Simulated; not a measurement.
# Charge state +1 of N_i (6-fold void) in AlN (F-43m)

How does the lattice of AlN (F-43m) respond to N_i (6-fold void) at charge +1, and which states lie at the filling edge? The model is a cell of 54 host atoms with 1 N put in.

Main program and level: unnamed code; plane-wave PAW DFT, r2SCAN; relaxation and single points of a defect supercell at fixed charge in a uniform background.

### Step 1. The structure

The cell holds 55 atoms: 27 Al and 28 N. Cell: a = 9.269 Å, b = 9.269 Å, c = 9.269 Å, α = 60.0°, β = 60.0°, γ = 60.0°. It derives from AlN (space group F-43m). Nearest the centre at fractional (0.875, 0.208, 0.208): N55 at 0.00 Å, N2 at 1.81 Å, Al3 at 1.81 Å, Al7 at 1.81 Å, N44 at 1.81 Å, N40 at 1.81 Å, Al45 at 1.81 Å, N38 at 2.84 Å. The cell carries charge +1.

Coordinates:

```xyz
55
Lattice="0.0000 6.5542 6.5542 6.5542 0.0000 6.5542 6.5542 6.5542 0.0000" Properties=species:S:1:pos:R:3 pbc="T T T"
Al    0.0000    0.0000    0.0000
N     1.0924    1.0924    1.0924
Al    2.1847    2.1847    0.0000
N     3.2771    3.2771    1.0924
Al    4.3695    4.3695    0.0000
N     5.4618    5.4618    1.0924
Al    2.1847    0.0000    2.1847
N     3.2771    1.0924    3.2771
Al    4.3695    2.1847    2.1847
N     5.4618    3.2771    3.2771
Al    6.5542    4.3695    2.1847
N     7.6466    5.4618    3.2771
Al    4.3695    0.0000    4.3695
N     5.4618    1.0924    5.4618
Al    6.5542    2.1847    4.3695
N     7.6466    3.2771    5.4618
Al    8.7389    4.3695    4.3695
N     9.8313    5.4618    5.4618
Al    0.0000    2.1847    2.1847
N     1.0924    3.2771    3.2771
Al    2.1847    4.3695    2.1847
N     3.2771    5.4618    3.2771
Al    4.3695    6.5542    2.1847
N     5.4618    7.6466    3.2771
Al    2.1847    2.1847    4.3695
N     3.2771    3.2771    5.4618
Al    4.3695    4.3695    4.3695
N     5.4618    5.4618    5.4618
Al    6.5542    6.5542    4.3695
N     7.6466    7.6466    5.4618
Al    4.3695    2.1847    6.5542
N     5.4618    3.2771    7.6466
Al    6.5542    4.3695    6.5542
N     7.6466    5.4618    7.6466
Al    8.7389    6.5542    6.5542
N     9.8313    7.6466    7.6466
Al    0.0000    4.3695    4.3695
N     1.0924    5.4618    5.4618
Al    2.1847    6.5542    4.3695
N     3.2771    7.6466    5.4618
Al    4.3695    8.7389    4.3695
N     5.4618    9.8313    5.4618
Al    2.1847    4.3695    6.5542
N     3.2771    5.4618    7.6466
Al    4.3695    6.5542    6.5542
N     5.4618    7.6466    7.6466
Al    6.5542    8.7389    6.5542
N     7.6466    9.8313    7.6466
Al    4.3695    4.3695    8.7389
N     5.4618    5.4618    9.8313
Al    6.5542    6.5542    8.7389
N     7.6466    7.6466    9.8313
Al    8.7389    8.7389    8.7389
N     9.8313    9.8313    9.8313
N     2.7309    7.1004    7.1004
```

Known beforehand: the electronic dielectric constant, 4.64, and the static one, 8.51, computed on the host (DFPT, PBEsol, on the r2SCAN cell), and a cell off the functional's own equilibrium shifts the ionic part.

The cell's shortest repeat is 9.3 Å.

### Step 2. Relaxing the atoms, r2SCAN

Random displacements of about 0.05 Å break the site symmetry at the start, so that the relaxation can reach a distorted minimum if there is one. Forces are taken at one point at (¼, ¼, ¼). The cell holds 1 electron fewer than the neutral one, with a uniform background that keeps it neutral on the whole.

qp1.relax/input.yaml reads:

```yaml
crystal:
  lattice:
    - [0.0, 6.55418986, 6.55418986]
    - [6.55418986, 0.0, 6.55418986]
    - [6.55418986, 6.55418986, 0.0]
  atoms:
    - { symbol: Al, position: [0.0, 0.0, 0.0] }
    - { symbol: "N", position: [0.08333333, 0.08333333, 0.08333333] }
    - { symbol: Al, position: [0.0, 0.0, 0.33333333] }
    - { symbol: "N", position: [0.08333333, 0.08333333, 0.41666667] }
    - { symbol: Al, position: [0.0, 0.0, 0.66666667] }
    - { symbol: "N", position: [0.08333333, 0.08333333, 0.75] }
    - { symbol: Al, position: [0.0, 0.33333333, 0.0] }
    - { symbol: "N", position: [0.08333333, 0.41666667, 0.08333333] }
    - { symbol: Al, position: [0.0, 0.33333333, 0.33333333] }
    - { symbol: "N", position: [0.08333333, 0.41666667, 0.41666667] }
    - { symbol: Al, position: [0.0, 0.33333333, 0.66666667] }
    - { symbol: "N", position: [0.08333333, 0.41666667, 0.75] }
    - { symbol: Al, position: [0.0, 0.66666667, 0.0] }
    - { symbol: "N", position: [0.08333333, 0.75, 0.08333333] }
    - { symbol: Al, position: [0.0, 0.66666667, 0.33333333] }
    - { symbol: "N", position: [0.08333333, 0.75, 0.41666667] }
    - { symbol: Al, position: [0.0, 0.66666667, 0.66666667] }
    - { symbol: "N", position: [0.08333333, 0.75, 0.75] }
    - { symbol: Al, position: [0.33333333, 0.0, 0.0] }
    - { symbol: "N", position: [0.41666667, 0.08333333, 0.08333333] }
    - { symbol: Al, position: [0.33333333, 0.0, 0.33333333] }
    - { symbol: "N", position: [0.41666667, 0.08333333, 0.41666667] }
    - { symbol: Al, position: [0.33333333, 0.0, 0.66666667] }
    - { symbol: "N", position: [0.41666667, 0.08333333, 0.75] }
    - { symbol: Al, position: [0.33333333, 0.33333333, 0.0] }
    - { symbol: "N", position: [0.41666667, 0.41666667, 0.08333333] }
    - { symbol: Al, position: [0.33333333, 0.33333333, 0.33333333] }
    - { symbol: "N", position: [0.41666667, 0.41666667, 0.41666667] }
    - { symbol: Al, position: [0.33333333, 0.33333333, 0.66666667] }
    - { symbol: "N", position: [0.41666667, 0.41666667, 0.75] }
    - { symbol: Al, position: [0.33333333, 0.66666667, 0.0] }
    - { symbol: "N", position: [0.41666667, 0.75, 0.08333333] }
    - { symbol: Al, position: [0.33333333, 0.66666667, 0.33333333] }
    - { symbol: "N", position: [0.41666667, 0.75, 0.41666667] }
    - { symbol: Al, position: [0.33333333, 0.66666667, 0.66666667] }
    - { symbol: "N", position: [0.41666667, 0.75, 0.75] }
    - { symbol: Al, position: [0.66666667, 0.0, 0.0] }
    - { symbol: "N", position: [0.75, 0.08333333, 0.08333333] }
    - { symbol: Al, position: [0.66666667, 0.0, 0.33333333] }
    - { symbol: "N", position: [0.75, 0.08333333, 0.41666667] }
    - { symbol: Al, position: [0.66666667, 0.0, 0.66666667] }
    - { symbol: "N", position: [0.75, 0.08333333, 0.75] }
    - { symbol: Al, position: [0.66666667, 0.33333333, 0.0] }
    - { symbol: "N", position: [0.75, 0.41666667, 0.08333333] }
    - { symbol: Al, position: [0.66666667, 0.33333333, 0.33333333] }
    - { symbol: "N", position: [0.75, 0.41666667, 0.41666667] }
    - { symbol: Al, position: [0.66666667, 0.33333333, 0.66666667] }
    - { symbol: "N", position: [0.75, 0.41666667, 0.75] }
    - { symbol: Al, position: [0.66666667, 0.66666667, 0.0] }
    - { symbol: "N", position: [0.75, 0.75, 0.08333333] }
    - { symbol: Al, position: [0.66666667, 0.66666667, 0.33333333] }
    - { symbol: "N", position: [0.75, 0.75, 0.41666667] }
    - { symbol: Al, position: [0.66666667, 0.66666667, 0.66666667] }
    - { symbol: "N", position: [0.75, 0.75, 0.75] }
    - { symbol: "N", position: [0.875, 0.208333, 0.208333] }
  host:
    repeats: [3, 3, 3]
    atoms:
      - { symbol: Al, position: [0.0, 0.0, 0.0] }
      - { symbol: "N", position: [0.25, 0.25, 0.25] }
total_charge: 1
basis:
  ecutwfc: 500
  xc_grid: 2
hamiltonian:
  xc: r2scan
  pseudopotentials: { kind: paw, paw: { folder: soft_1 } }
kpoints:
  mp_grid: { grid: [1, 1, 1], shift: [0.25, 0.25, 0.25] }
scf:
  occupations: { method: fixed }
  max_iter: 100
output:
  forces: true
  charged_corrections:
    epsilon: 4.64
    static_epsilon: 8.51
    defect_position: [0.875, 0.208333, 0.208333]
relax:
  f_tol: 0.02
  max_steps: 80
  random_displacement: { amplitude: 0.05, seed: 8681 }
checkpoint:
  write: "../qp1.relax.run"
  compress: false
  write_wavefunctions: true
  write_every: 100000
```

Launch:

```
> dft run input.yaml --threads 4 --pin off --max-ram 7536MiB --backend cpu --events-out ev --progress --plain --runs-dir out
```

Numbers of over 12 decimals in the logs are rounded to 6 here.

Log:

```text
[... repeated set-up lines and file paths are left out, and long positions are rounded to six places ...]
Engine: dft, x86_64-unknown-linux-gnu
Pseudopotentials: kind: paw
Pseudopotential: Al, paw, valence charge 3, recommended cutoff 500 eV (meta_gga), soft_1/Al.paw
Pseudopotential: N, paw, valence charge 5, recommended cutoff 500 eV (meta_gga), soft_1/N.paw
Functional definition: r2SCAN
  parameter k0 = 0.174
  parameter k1 = 0.065
  parameter a1 = 4.9479
  exchange = r2scan_x(k0 = k0, k1 = k1, a1 = a1)
  correlation = r2scan_c
Crystal: 55 atoms, lattice volume = 563.102 Å³
Basis set: ecut = 500 eV, 14331 PW (Γ), exchange–correlation on 144×144×144 points (8 copies of the dense FFT grid, shifted against one another)
Bands: 165, of which v1, the nominal top of the filled ones, is band 110 counted from 1 (109 counted from 0)
Symmetry: 1 space group operations
k-points: 1
Non-local potential: Al, projectors of the file, l = 0: 2, l = 1: 2, l = 2: 1
Non-local potential: N, projectors of the file, l = 0: 2, l = 1: 2, l = 2: 1
PAW form: soft (Blöchl's): semilocal exchange-correlation on the pseudo side does not see the compensation charge
PAW frozen core: Al, regenerated for the run's functional (the file was generated under x = pbe(κ = 0.804, μ = 0.219515), c = pbe(β = 0.066725))
PAW frozen core: N, regenerated for the run's functional (the file was generated under x = pbe(κ = 0.804, μ = 0.219515), c = pbe(β = 0.066725))
PAW one-centre angular grid: Al, 302 points (default); XC on 160 Gauss nodes
PAW one-centre angular grid: N, 302 points (default); XC on 160 Gauss nodes
Initial density: superposition of atomic densities (chi_scale 0.1, normalization cell, long waves kept (reshape's long-wave potential 0.17 eV rms))
Initial wavefunctions: pseudopotential atomic-orbital guess
Functional: x = r2scan, c = r2scan; τ floored in thin density (d = 2e-4 eV/Å³)
SCF iter   1: F=—  HF=-25479.341913 eV  |F-HF|=—  |Δ(HF+E_count)|=         —  Δρ=1.42e-1  dr2=1.39e2  dr2_τ=1.53e1  ethr=3.10e-3  ⟨swp⟩=5.0  Hψ=534  notcnv=0  defer=53
preconditioner: auto → Resta (q_TF=auto, 2.333 Å⁻¹)  ε∞=3.3  [insulator: Δε(μ)=1.296 eV  Ē_g=15.288 eV  n_scr=112 (ndim 8)  ℏωp=23.2 eV  f_vac=0.000  ε∞_Penn≈3.3]
SCF iter   2: F=—  HF=-25445.084331 eV  |F-HF|=—  |Δ(HF+E_count)|=    3.43e1  Δρ=4.98e-2  dr2=9.78e0  dr2_τ=3.13e0  ethr=3.10e-3  ⟨swp⟩=3.0  Hψ=327  notcnv=0  defer=53
SCF iter   3: F=—  HF=-25447.434992 eV  |F-HF|=—  |Δ(HF+E_count)|=    2.35e0  Δρ=2.53e-2  dr2=2.43e0  dr2_τ=1.62e-1  ethr=3.10e-3  ⟨swp⟩=2.0  Hψ=258  notcnv=0  defer=53
SCF iter   4: F=—  HF=-25447.850256 eV  |F-HF|=—  |Δ(HF+E_count)|=   4.15e-1  Δρ=1.19e-2  dr2=9.78e-1  dr2_τ=1.41e-1  ethr=1.11e-3  ⟨swp⟩=3.0  Hψ=230  notcnv=0  defer=53
SCF iter   5: F=—  HF=-25447.681411 eV  |F-HF|=—  |Δ(HF+E_count)|=   1.69e-1  Δρ=2.44e-3  dr2=3.35e-2  dr2_τ=3.65e-3  ethr=4.45e-4  ⟨swp⟩=3.0  Hψ=287  notcnv=0  defer=53
SCF iter   6: F=—  HF=-25447.681496 eV  |F-HF|=—  |Δ(HF+E_count)|=   8.48e-5  Δρ=1.45e-3  dr2=1.23e-2  dr2_τ=1.45e-3  ethr=1.52e-5  ⟨swp⟩=3.0  Hψ=229  notcnv=0  defer=53
SCF iter   7: F=—  HF=-25447.681034 eV  |F-HF|=—  |Δ(HF+E_count)|=   4.62e-4  Δρ=4.18e-4  dr2=9.19e-4  dr2_τ=6.59e-5  ethr=5.59e-6  ⟨swp⟩=2.0  Hψ=201  notcnv=0  defer=53
SCF iter   8: F=—  HF=-25447.680942 eV  |F-HF|=—  |Δ(HF+E_count)|=   9.18e-5  Δρ=1.24e-4  dr2=9.38e-5  dr2_τ=7.76e-6  ethr=4.18e-7  ⟨swp⟩=2.0  Hψ=246  notcnv=0  defer=53
SCF iter   9: F=—  HF=-25447.680953 eV  |F-HF|=—  |Δ(HF+E_count)|=   1.06e-5  Δρ=4.90e-5  dr2=1.51e-5  dr2_τ=1.94e-6  ethr=4.26e-8  ⟨swp⟩=2.0  Hψ=225  notcnv=0  defer=53
SCF iter  10: F=-25447.680951 eV  HF=-25447.680951 eV  |F-HF|=1.77e-8  |Δ(HF+E_count)|=   1.41e-6  Δρ=1.60e-5  dr2=9.48e-7  dr2_τ=1.26e-7  ethr=4.55e-9  ⟨swp⟩=4.0  Hψ=390  notcnv=0
SCF 1 converged in 10 iterations: F = -25447.680951 eV  dr2 = 9.48e-7
  greatest PAW one-centre occupation: 0.892 electrons in one spin orbital (limit 2), on the N atom at site 54 (counted from 0), in its partial waves of l = 0
relax step   1: F+E_penalty+E_count = -25447.68095124 eV  Δ(F+E_penalty+E_count) = +0.000e0 eV  max|allowed force component| = 7.543e0 eV/Å  Δτ_max = 0.0000 Å  (10 SCF iters, dr2 threshold 1.00e-5 eV, accepted)
[... the SCF cycles and remarks between the steps are left out from here to the last step ...]
relax step   2: F+E_penalty+E_count = -25449.95698442 eV  Δ(F+E_penalty+E_count) = -2.276e0 eV  max|allowed force component| = 4.377e0 eV/Å  Δτ_max = 0.0884 Å  (7 SCF iters, dr2 threshold 1.00e-4 eV, accepted)
relax step   3: F+E_penalty+E_count = -25450.95353388 eV  Δ(F+E_penalty+E_count) = -9.965e-1 eV  max|allowed force component| = 1.309e0 eV/Å  Δτ_max = 0.2000 Å  (6 SCF iters, dr2 threshold 1.00e-4 eV, accepted)
relax step   4: F+E_penalty+E_count = -25451.38301525 eV  Δ(F+E_penalty+E_count) = -4.295e-1 eV  max|allowed force component| = 1.597e0 eV/Å  Δτ_max = 0.2000 Å  (7 SCF iters, dr2 threshold 1.00e-4 eV, accepted)
relax step   5: F+E_penalty+E_count = -25451.48389112 eV  Δ(F+E_penalty+E_count) = -1.009e-1 eV  max|allowed force component| = 1.500e0 eV/Å  Δτ_max = 0.1421 Å  (7 SCF iters, dr2 threshold 1.00e-4 eV, accepted)
relax step   6: F+E_penalty+E_count = -25451.92392878 eV  Δ(F+E_penalty+E_count) = -4.400e-1 eV  max|allowed force component| = 7.380e-1 eV/Å  Δτ_max = 0.2000 Å  (7 SCF iters, dr2 threshold 1.00e-4 eV, accepted)
relax step   7: F+E_penalty+E_count = -25452.26449566 eV  Δ(F+E_penalty+E_count) = -3.406e-1 eV  max|allowed force component| = 9.422e-1 eV/Å  Δτ_max = 0.1954 Å  (7 SCF iters, dr2 threshold 1.00e-4 eV, accepted)
relax step   8: F+E_penalty+E_count = -25452.58584531 eV  Δ(F+E_penalty+E_count) = -3.213e-1 eV  max|allowed force component| = 1.074e0 eV/Å  Δτ_max = 0.1951 Å  (7 SCF iters, dr2 threshold 1.00e-4 eV, accepted)
relax step   9: F+E_penalty+E_count = -25452.88071951 eV  Δ(F+E_penalty+E_count) = -2.949e-1 eV  max|allowed force component| = 1.221e0 eV/Å  Δτ_max = 0.2000 Å  (7 SCF iters, dr2 threshold 1.00e-4 eV, accepted)
relax step  10: F+E_penalty+E_count = -25453.08292987 eV  Δ(F+E_penalty+E_count) = -2.022e-1 eV  max|allowed force component| = 7.142e-1 eV/Å  Δτ_max = 0.2000 Å  (7 SCF iters, dr2 threshold 1.00e-4 eV, accepted)
relax step  11: F+E_penalty+E_count = -25453.18002819 eV  Δ(F+E_penalty+E_count) = -9.710e-2 eV  max|allowed force component| = 6.926e-1 eV/Å  Δτ_max = 0.1135 Å  (7 SCF iters, dr2 threshold 1.00e-4 eV, accepted)
relax step  12: F+E_penalty+E_count = -25453.33075277 eV  Δ(F+E_penalty+E_count) = -1.507e-1 eV  max|allowed force component| = 8.406e-1 eV/Å  Δτ_max = 0.2000 Å  (6 SCF iters, dr2 threshold 1.00e-4 eV, accepted)
relax step  13: F+E_penalty+E_count = -25453.37626322 eV  Δ(F+E_penalty+E_count) = -4.551e-2 eV  max|allowed force component| = 3.068e-1 eV/Å  Δτ_max = 0.0678 Å  (6 SCF iters, dr2 threshold 1.00e-4 eV, accepted)
relax step  14: F+E_penalty+E_count = -25453.37578472 eV  Δ(F+E_penalty+E_count) = +4.785e-4 eV  max|allowed force component| = 4.832e-1 eV/Å  Δτ_max = 0.1128 Å  (6 SCF iters, dr2 threshold 1.25e-5 eV, rejected (line search))
relax step  15: F+E_penalty+E_count = -25453.41552816 eV  Δ(F+E_penalty+E_count) = -3.926e-2 eV  max|allowed force component| = 1.702e-1 eV/Å  Δτ_max = 0.0549 Å  (8 SCF iters, accepted)
relax step  16: F+E_penalty+E_count = -25453.41751627 eV  Δ(F+E_penalty+E_count) = -1.988e-3 eV  max|allowed force component| = 5.540e-2 eV/Å  Δτ_max = 0.0213 Å  (5 SCF iters, dr2 threshold 3.86e-6 eV, accepted)
relax step  17: F+E_penalty+E_count = -25453.41815550 eV  Δ(F+E_penalty+E_count) = -6.392e-4 eV  max|allowed force component| = 4.359e-2 eV/Å  Δτ_max = 0.0077 Å  (6 SCF iters, accepted)
SCF iter   1: F=—  HF=-25453.418507 eV  |F-HF|=—  |Δ(HF+E_count)|=         —  Δρ=1.93e-4  dr2=1.11e-4  dr2_τ=3.30e-4  ethr=5.97e-7  ⟨swp⟩=4.0  Hψ=327  notcnv=0  defer=53
SCF iter   2: F=—  HF=-25453.418508 eV  |F-HF|=—  |Δ(HF+E_count)|=   1.04e-6  Δρ=9.96e-5  dr2=2.94e-5  dr2_τ=1.22e-6  ethr=5.05e-8  ⟨swp⟩=2.0  Hψ=283  notcnv=0  defer=50
SCF iter   3: F=—  HF=-25453.418266 eV  |F-HF|=—  |Δ(HF+E_count)|=   2.42e-4  Δρ=3.01e-5  dr2=4.95e-6  dr2_τ=9.09e-7  ethr=1.34e-8  ⟨swp⟩=2.0  Hψ=225  notcnv=0  defer=50
SCF iter   4: F=—  HF=-25453.418266 eV  |F-HF|=—  |Δ(HF+E_count)|=   6.54e-7  Δρ=8.11e-6  dr2=2.25e-7  dr2_τ=2.16e-8  ethr=2.25e-9  ⟨swp⟩=2.0  Hψ=225  notcnv=0  defer=50
SCF iter   5: F=-25453.418266 eV  HF=-25453.418266 eV  |F-HF|=1.50e-8  |Δ(HF+E_count)|=   7.85e-8  Δρ=2.54e-6  dr2=3.50e-8  dr2_τ=5.91e-9  ethr=4.55e-11  ⟨swp⟩=4.0  Hψ=472  notcnv=0
SCF 18 converged in 5 iterations: F = -25453.418266 eV  dr2 = 3.50e-8
relax step  18: F+E_penalty+E_count = -25453.41826579 eV  Δ(F+E_penalty+E_count) = -1.103e-4 eV  max|allowed force component| = 8.639e-3 eV/Å  Δτ_max = 0.0027 Å  (5 SCF iters, accepted)
NSCF: frozen V_eff on 1 k-points
the band table was solved once a step of the walk had ended and its energy, with any forces and stress, was formed, with the checks that follow a solve (970 applications of the Hamiltonian). They found nothing against the state; [...]
iter 1 solved again at ethr=1.58e-11 eV; its pass at ethr=3.10e-3 eV (dr2=3.48e-8 eV) is discarded
SCF iter   1: F=—  HF=-25453.418266 eV  |F-HF|=—  |Δ(HF+E_count)|=         —  Δρ=2.54e-6  dr2=3.50e-8  dr2_τ=5.91e-9  ethr=1.58e-11  ⟨swp⟩=1.0  Hψ=459  notcnv=0
SCF iter   2: F=-25453.418266 eV  HF=-25453.418266 eV  |F-HF|=1.73e-9  |Δ(HF+E_count)|=   2.95e-9  Δρ=1.02e-6  dr2=5.50e-9  dr2_τ=8.77e-10  ethr=1.58e-11  ⟨swp⟩=3.0  Hψ=389  notcnv=0
SCF 19 converged in 2 iterations: F = -25453.418266 eV  dr2 = 5.50e-9
NSCF: frozen V_eff on 1 k-points
the band table was solved once a step of the walk had ended and its energy, with any forces and stress, was formed, with the checks that follow a solve (655 applications of the Hamiltonian). They found nothing against the state; [...]
SCF converged after 2 iterations
Free energy (F): -25453.418266 eV
Harris-Foulkes:  -25453.418266 eV  (|F-HF|=1.73e-9)
Internal energy: -25453.418266 eV  (E = F + TS)
E sigma→0 (E₀):  -25453.418266 eV
Fermi energy:    7.756802 eV
--- Per-component energies (eV) ---
  E_band       = 317.460442
  E_kinetic    = 4396.111552
  E_local      = -5955.975784  (includes V_loc(G=0)·N_el)
  E_nonlocal   = 1213.412694
  E_hartree    = 2216.244942
  E_xc         = -2651.441549
  E_vxc        = -3255.586323  (∫ρ·V_xc dr)
  E_paw        = -16465.916875  (= ΣΔE_a)
  E_vpaw       = -687.167218  (= ΣTr[D̂ρ^β])
  E_aug_tail   = -0.000124  (compensation charges beyond the density's cutoff)
  E_vtau       = 174.175511  (kinetic-family band-sum trace: ∫τ·v_τ [+ j·A + Jᵃ·Aᵃ] dr)
  E_ewald      = -8203.402388
  E_core_change = -2.450733  (= ΣΔE_core)
  E_smearing   = -0.000000  (= −TS)
  E_closure    = -0.000000  (closes the sum)
  E_deformation_potential = 17.392568  (in the stress; not in F)
  Σ components = -25453.418266   (vs F -25453.418266, Δ=0.00e0)
--- Forces (eV/Å), atoms counted from 1 ---
  atom   1  Al     0.00066559     0.00213565     0.00147218
  atom   2  N     -0.00201608     0.00112860    -0.00066215
  atom   3  Al     0.00012972    -0.00259391     0.00350961
  [... 3 atoms left out ...]
  atom   7  Al    -0.00515003    -0.00182133     0.00228540
  [... 30 atoms left out ...]
  atom  38  N      0.00175106    -0.00074242     0.00217547
  atom  39  Al    -0.00002615    -0.00101271    -0.00031887
  atom  40  N      0.00024501    -0.00032682    -0.00113033
  [... 3 atoms left out ...]
  atom  44  N     -0.00092804     0.00518329     0.00910809
  atom  45  Al     0.00159917     0.00046726    -0.00233775
  [... 9 atoms left out ...]
  atom  55  N      0.00644955     0.00111965    -0.00710985
  max |Σ_I F_I| component: 2.57e-2 eV/Å
--- Charged-cell corrections in eV (Makov–Payne, q = +1.000 e, ε = 8.510) ---
  F (periodic)     = -25453.418266  (uncorrected; the corrections below are reported, never added to it)
  E_corr1          = +0.295917  (monopole, q²α_M/2εL)
  F Makov-Payne    = -25453.122349  (F + E_corr1; no measured alignment; for a localised charge, not one spread in a band: unchecked)
  no potential alignment in this run, which stands beside a crystal: run the host's input off dft write-host-input, and read the two finished runs by dft place-levels (neither reads a slab, a wire or a sheet, whose cell leaves a vacuum)
--- Band table (eV) ---
  k-point 0: bands = ["-14.6634", "-8.7241", "-8.0440", "-7.7467", [... 157 left out ...] "18.3731", "18.6772", "18.7688", "18.9566"]
--- Relaxed structure (18 steps of the walk, 17 accepted, 0 SCFs on fresh bases) ---
  F+E_penalty+E_count = -25453.41826579 eV   max|allowed force component| = 8.639e-3 eV/Å
  atoms:
    - { symbol: Al, position: [0.003716, -0.002557, -0.002137] }
    - { symbol: N, position: [0.096422, 0.070020, 0.081984] }
    - { symbol: Al, position: [-0.000229, -0.000886, 0.332720] }
    [... 3 atoms left out ...]
    - { symbol: Al, position: [0.061157, 0.309425, -0.021178] }
    [... 30 atoms left out ...]
    - { symbol: N, position: [0.752151, 0.085635, 0.083145] }
    - { symbol: Al, position: [0.665468, -0.001575, 0.335164] }
    - { symbol: N, position: [0.748579, 0.078280, 0.420948] }
    [... 3 atoms left out ...]
    - { symbol: N, position: [0.686635, 0.444446, 0.106575] }
    - { symbol: Al, position: [0.659048, 0.325378, 0.355835] }
    [... 9 atoms left out ...]
    - { symbol: N, position: [0.838274, 0.347911, 0.123579] }
```

Wall time 3.1 min (4 threads of Intel Xeon Platinum 8259CL at 2.50GHz (Skylake/Cascade Lake), shared host); peak memory 1.3 GiB; 11 min of CPU time.

(Continued in part 2 of 2.)

[Logs are printed without paths, hosts, clocks, repeated set-up lines and the standing remarks that a program may print on its own settings, such as how far it seeks lower states.]

[Hosts, paths, dates, database ids (printed as entryN), source tags and the programs' standing remarks are cut or masked in the printed files.]

[A defect's name tells the site on which it was built; relaxed atoms can leave that site.]

[For some hosts the program warned that the k-mesh of the response run may be too coarse for force constants and the static dielectric constant; such warnings are not shown here.]
